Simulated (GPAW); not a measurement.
## A GW run on GaS (R-3m) in GPAW, with inputs changed

What do changed inputs do to GW on GaS (R-3m)?

Program: GPAW 26.7.0. Level of theory: LDA and many-body steps on it, plane waves. Results are calculated unless marked as measured.

## Step 1: Starting point

The structure is trigonal, space group R-3m (No. 166). The conventional cell has a = 3.604 Å, b = 3.604 Å, c = 23.968 Å, α = 90.00°, β = 90.00°, γ = 120.00°. Ga has 3 S at 2.34 Å and 1 Ga at 2.44 Å nearest. Nearest to S lie 3 Ga at 2.34 Å. Farther neighbours and most contacts between anions are not listed.

Structure file:

```
Ga S
1.0
     1.80182    1.04028    7.98931
    -1.80182    1.04028    7.98931
     0.00000   -2.08057    7.98931
Ga S
2 2
Direct
  0.94918 0.94918 0.94918
  0.05082 0.05082 0.05082
  0.23805 0.23805 0.23805
  0.76195 0.76195 0.76195
```

The cell and positions are those that the Materials Project relaxed with its own functionals (PBE, PBE+U or r2SCAN), kept fixed.

## Step 2: Base

This step: GPAW 26.7.0; G0W0 on LDA, plane waves, PAW.

Now the one-shot GW correction: screening in the RPA, then the self-energy of the levels asked for.

Input file run.py:

```python
import json
import numpy as np
from gpaw.mpi import world
from gpaw.response.g0w0 import G0W0

gw = G0W0('full.gpw',
    filename='gw',
    kpts=[0, 12],
    bands=(7, 11),
    ecut=39,
    nbands=49,
    integrate_gamma='WS',
    ppa=True)
gw.calculate()
res = {mode: {k: v for k, v in r.items() if k != 'sigma_eskwn'}
       for mode, r in gw.all_results.items()}

if world.rank == 0:
    with open('result.json', 'w') as f:
        json.dump(res, f, default=lambda x: x.tolist())
```

Command:

```sh
$ mpirun -n 4 gpaw python run.py
```

Numbers of over 12 decimals in the logs are rounded to 6 here.

Log:

```text
Using integrator: PointIntegrator
FrequencyGridDescriptor(from 0.000+0.000j to 0.000+27.211j eV, 2 points)
Nonperiodic BCs:  [False False False]
Using integrator: PointIntegrator
FrequencyGridDescriptor(from 0.000+0.000j to 0.000+27.211j eV, 2 points)
Nonperiodic BCs:  [False False False]
  ___  _ _ _
 |   || | | |
 | | || | | |
 |__ ||_____|
 |___|

BZ k-points: Symmetries present (total): 12

  [... matrices ...]
64 k-points: 4 x 4 x 4 Monkhorst-Pack grid + [1/8,1/8,1/8]
13 k-points in the irreducible part of the Brillouin zone
       k-points in crystal coordinates                weights
   0:     0.00000000    0.00000000    0.00000000          1/64
   1:     0.25000000    0.00000000   -0.25000000          6/64
   2:     0.25000000    0.00000000    0.00000000          6/64
   3:     0.25000000    0.25000000   -0.25000000          6/64
   4:     0.25000000    0.25000000    0.00000000          6/64
   5:     0.25000000    0.25000000    0.25000000          2/64
   6:     0.50000000    0.00000000    0.00000000          3/64
   7:     0.50000000    0.25000000   -0.25000000          6/64
   8:     0.50000000    0.25000000    0.00000000         12/64
   9:     0.50000000    0.25000000    0.25000000          6/64
          ...
  12:     0.50000000    0.50000000    0.50000000          1/64

Distributing spins, k-points and bands (1 x 2 x 4) over 4 processes
Number of blocks: 1

Quasi particle states:
k-points (IBZ indices): [0, 12]
Band range: (7, 11)
  [... matrices ...]
Computational parameters:
Plane wave cut-off: 39 eV
Number of bands: 49
Coulomb cutoff: None
Broadening: 0.1 eV

fxc modes: GW
Kernel: RPA
Using Godby-Needs plasmon-pole approximation:
  Fitting energy: i*E0, E0 = 1.000 Hartree
Summing all q:

Calculating screened Coulomb potential
No Coulomb truncation
FrequencyGridDescriptor(from 0.000+0.000j to 0.000+27.211j eV, 2 points)
Removing empty qpoint cache files...

Calculating chi0 body with:
    Ground state adapter containing:
    Number of spins: 1
    Number of kpoints: 64
    Number of irreducible kpoints: 13
    Number of completely occupied states: 9
    Number of partially occupied states: 9
    Occupied states memory: 10.174438 M / cpu

    Linear response parametrization:
    q_c: [0.0, 0.0, 0.0]
    Number of frequency points: 2
    Planewave cutoff: 39.0
    Number of bands: 49
    Number of planewaves: 45
    Broadening (eta): 1e-06
    comm.size: 4
    kncomm.size: 4
    blockcomm.size: 1

    Memory estimate of potentially large arrays:
        chi0_wGG: 0.061798 M / cpu
Integrating chi0 body.

Symmetries of q_c:
    Direct symmetries (Uq -> q): 12
    Indirect symmetries (TUq -> q): 0
In total 12 allowed symmetries.

  [... matrices ...]
13 groups of equivalent kpoints. 79.6875% reduction.

Integral kind: response function
Integrating chi0 head and wings.

Symmetries of q_c:
    Direct symmetries (Uq -> q): 12
    Indirect symmetries (TUq -> q): 0
In total 12 allowed symmetries.

  [... matrices ...]
13 groups of equivalent kpoints. 79.6875% reduction.

Integral kind: response function wings

Calculating chi0 body with:
    Ground state adapter containing:
    Number of spins: 1
    Number of kpoints: 64
    Number of irreducible kpoints: 13
    Number of completely occupied states: 9
    Number of partially occupied states: 9
    Occupied states memory: 10.174438 M / cpu

    Linear response parametrization:
[... the further q-points ...]

Results:
f:      Occupation numbers
eps:     KS-eigenvalues [eV]
vxc:     KS vxc [eV]
exx:     Exact exchange [eV]
sigma:   Self-energies [eV]
dsigma:  Self-energy derivatives
Z:       Renormalization factors
qp:      QP-energies [eV]

k-point 0 (0): (0.000, 0.000, 0.000)                GW
band       f     eps     vxc     exx   sigma  dsigma       Z      qp
                                                                   GW
   7   1.000   2.240 -16.191 -18.693   2.603  -0.276   0.784   2.320
   8   1.000   2.521 -13.489 -15.607   2.045  -0.267   0.790   2.464
   9   0.000   5.747 -15.243 -10.347  -2.959  -0.244   0.804   7.304
  10   0.000   6.622 -13.994  -8.893  -3.218  -0.232   0.811   8.150

k-point 1 (12): (0.500, 0.500, 0.500)                GW
band       f     eps     vxc     exx   sigma  dsigma       Z      qp
                                                                   GW
   7   1.000   2.297 -16.269 -18.743   2.590  -0.276   0.784   2.388
   8   1.000   3.738 -15.431 -17.160   1.934  -0.266   0.790   3.900
   9   0.000   5.200 -14.894 -10.201  -2.860  -0.235   0.809   6.683
  10   0.000   6.498 -13.784  -8.683  -3.235  -0.232   0.812   8.013
```

It took 82 s on 4 MPI ranks of Arm Neoverse V1, shared host; peak memory 2.1 GiB.

This step gave:

```yaml
g0w0_gap_on_the_points_computed: 2.783 eV
least_direct_g0w0_gap_on_the_computed_points: 2.783 eV
z_at_the_valence_top: 0.7901
z_at_the_conduction_bottom: 0.8094
starting_gap_on_the_mesh: 1.462 eV
k_of_the_valence_top: 0.5, 0.5, 0.5
k_of_the_conduction_bottom: 0.5, 0.5, 0.5
```

The gap on the mesh goes from 1.46 eV to 2.78 eV, a correction of +1.32 eV.

## Step 3: Fit frequency of the plasmon pole

run.py, as its differences from that of step 2:

```diff
@@ -9,6 +9,7 @@
     bands=(7, 11),
-    ecut=39,
-    nbands=49,
+    ecut=52,
+    nbands=76,
     integrate_gamma='WS',
-    ppa=True)
+    ppa=True,
+    E0=5.0)
 gw.calculate()
```

Command:

```sh
$ mpirun -n 4 gpaw python run.py
```

Log:

```text
Using integrator: PointIntegrator
FrequencyGridDescriptor(from 0.000+0.000j to 0.000+5.000j eV, 2 points)
Nonperiodic BCs:  [False False False]
Using integrator: PointIntegrator
FrequencyGridDescriptor(from 0.000+0.000j to 0.000+5.000j eV, 2 points)
Nonperiodic BCs:  [False False False]
  ___  _ _ _
 |   || | | |
 | | || | | |
 |__ ||_____|
 |___|

BZ k-points: Symmetries present (total): 12

  [... matrices ...]
64 k-points: 4 x 4 x 4 Monkhorst-Pack grid + [1/8,1/8,1/8]
13 k-points in the irreducible part of the Brillouin zone
       k-points in crystal coordinates                weights
   0:     0.00000000    0.00000000    0.00000000          1/64
   1:     0.25000000    0.00000000   -0.25000000          6/64
   2:     0.25000000    0.00000000    0.00000000          6/64
[...]
9:     0.50000000    0.25000000    0.25000000          6/64
          ...
  12:     0.50000000    0.50000000    0.50000000          1/64

Distributing spins, k-points and bands (1 x 2 x 4) over 4 processes
Number of blocks: 1

Quasi particle states:
k-points (IBZ indices): [0, 12]
Band range: (7, 11)
  [... matrices ...]
Computational parameters:
Plane wave cut-off: 52 eV
Number of bands: 76
Coulomb cutoff: None
Broadening: 0.1 eV

fxc modes: GW
Kernel: RPA
Using Godby-Needs plasmon-pole approximation:
  Fitting energy: i*E0, E0 = 0.184 Hartree
Summing all q:

Calculating screened Coulomb potential
No Coulomb truncation
FrequencyGridDescriptor(from 0.000+0.000j to 0.000+5.000j eV, 2 points)
Removing empty qpoint cache files...

Calculating chi0 body with:
    Ground state adapter containing:
    Number of spins: 1
    Number of kpoints: 64
    Number of irreducible kpoints: 13
    Number of completely occupied states: 9
    Number of partially occupied states: 9
[...]
Number of frequency points: 2
    Planewave cutoff: 52.0
    Number of bands: 76
    Number of planewaves: 75
    Broadening (eta): 1e-06
    comm.size: 4
    kncomm.size: 4
    blockcomm.size: 1

    Memory estimate of potentially large arrays:
        chi0_wGG: 0.171661 M / cpu
Integrating chi0 body.

Symmetries of q_c:
    Direct symmetries (Uq -> q): 12
    Indirect symmetries (TUq -> q): 0
In total 12 allowed symmetries.

  [... matrices ...]
13 groups of equivalent kpoints. 79.6875% reduction.

Integral kind: response function
Integrating chi0 head and wings.

Symmetries of q_c:
    Direct symmetries (Uq -> q): 12
    Indirect symmetries (TUq -> q): 0
In total 12 allowed symmetries.

  [... matrices ...]
13 groups of equivalent kpoints. 79.6875% reduction.

Integral kind: response function wings

Calculating chi0 body with:
    Ground state adapter containing:
    Number of spins: 1
    Number of kpoints: 64
    Number of irreducible kpoints: 13
    Number of completely occupied states: 9
    Number of partially occupied states: 9
    Occupied states memory: 10.174438 M / cpu

    Linear response parametrization:
[... the further q-points ...]

Results:
f:      Occupation numbers
eps:     KS-eigenvalues [eV]
vxc:     KS vxc [eV]
exx:     Exact exchange [eV]
sigma:   Self-energies [eV]
dsigma:  Self-energy derivatives
Z:       Renormalization factors
qp:      QP-energies [eV]

k-point 0 (0): (0.000, 0.000, 0.000)                GW
band       f     eps     vxc     exx   sigma  dsigma       Z      qp
                                                                   GW
   7   1.000   2.240 -16.191 -18.693   2.461  -0.326   0.754   2.209
   8   1.000   2.521 -13.489 -15.607   1.998  -0.317   0.760   2.430
   9   0.000   5.747 -15.243 -10.347  -3.053  -0.291   0.775   7.175
[...]
k-point 1 (12): (0.500, 0.500, 0.500)                GW
band       f     eps     vxc     exx   sigma  dsigma       Z      qp
                                                                   GW
[...]
9   0.000   5.200 -14.894 -10.201  -2.901  -0.279   0.782   6.600
  10   0.000   6.498 -13.784  -8.683  -3.325  -0.277   0.783   7.888
```

Run time: 2.2 min. Hardware: 4 MPI ranks; peak memory 2.1 GiB; 8.9 min of CPU time.

Numbers from this step:

```
G0W0 gap on the points computed              : 2.819 eV
least direct G0W0 gap on the computed points : 2.819 eV
Z at the valence top                         : 0.7607
Z at the conduction bottom                   : 0.7817
starting gap on the mesh                     : 1.462 eV
k of the valence top                         : 0.5, 0.5, 0.5
k of the conduction bottom                   : 0.5, 0.5, 0.5
```

Against G0W0 in GPAW (4×4×4 mesh, 49 bands, screening to 39 eV, Godby-Needs plasmon pole), the gap moves by +0.035 eV.

## Step 4: Correction for sheets without truncation

run.py, as its differences from that of step 3:

```diff
@@ -11,5 +11,5 @@
     nbands=76,
-    integrate_gamma='WS',
+    integrate_gamma='sphere',
     ppa=True,
-    E0=5.0)
+    q0_correction=True)
 gw.calculate()
```

Command:

```sh
$ mpirun -n 4 gpaw python run.py
```

Log:

```text
Using integrator: PointIntegrator
FrequencyGridDescriptor(from 0.000+0.000j to 0.000+27.211j eV, 2 points)
Nonperiodic BCs:  [False False False]
Using integrator: PointIntegrator
FrequencyGridDescriptor(from 0.000+0.000j to 0.000+27.211j eV, 2 points)
Nonperiodic BCs:  [False False False]

--- the script ended with ---
AssertionError
```

Run time: 12 s. Hardware: 4 MPI ranks; peak memory 0.79 GiB.

The run stopped with an error after 12 s.

The fault put into this input: correction for sheets without truncation.

## Step 5: Side by side

Times are wall times on 4 MPI ranks of Arm Neoverse V1, shared host, good to a factor of about two.

```csv
run,mesh,bands,screening cutoff (eV),DFT gap (eV),gap on the mesh (eV),direct (eV),time
base,4×4×4,49,39,1.462,2.783,2.783,82 s
fit frequency of the plasmon pole,4×4×4,76,52,1.462,2.819,2.819,2.2 min
```

## Step 6: Summary of results

- base: 2.783 eV
- fit frequency of the plasmon pole: 2.819 eV
- known limits: not at the basis limit; no spin-orbit coupling

In words: Fit frequency of the plasmon pole: +0.035 eV against base (keys changed: ecut_chi, nbands and E0; the shift is their joint effect). Bands and cutoff are finite, so the gap is not at the basis limit. The miss can reach some tenths of an eV and take either sign; the mesh is an error of its own. These stock PAW sets were not made for GW; the filled d or f shell of Ga lies in the frozen core, which bears on start and correction. In the G0W0 runs levels were corrected at 2 k points alone, so a gap called «on the mesh» is the least over those, and an edge elsewhere would be missed. The many-body steps are scalar-relativistic: spin-orbit coupling is not in them.

[Paths, hosts, dates, memory and timing lines, banners, echoed tables and standing remarks are left out of the program output.]

[Logs are printed without paths, hosts, clocks, repeated set-up lines and the standing remarks that a program may print on its own settings, such as how far it seeks lower states.]

[Runs of the session that timed out or met a known fault of the program may be left out.]

[Hosts, paths, dates, database ids (printed as entryN), source tags and the programs' standing remarks are cut or masked in the printed files.]
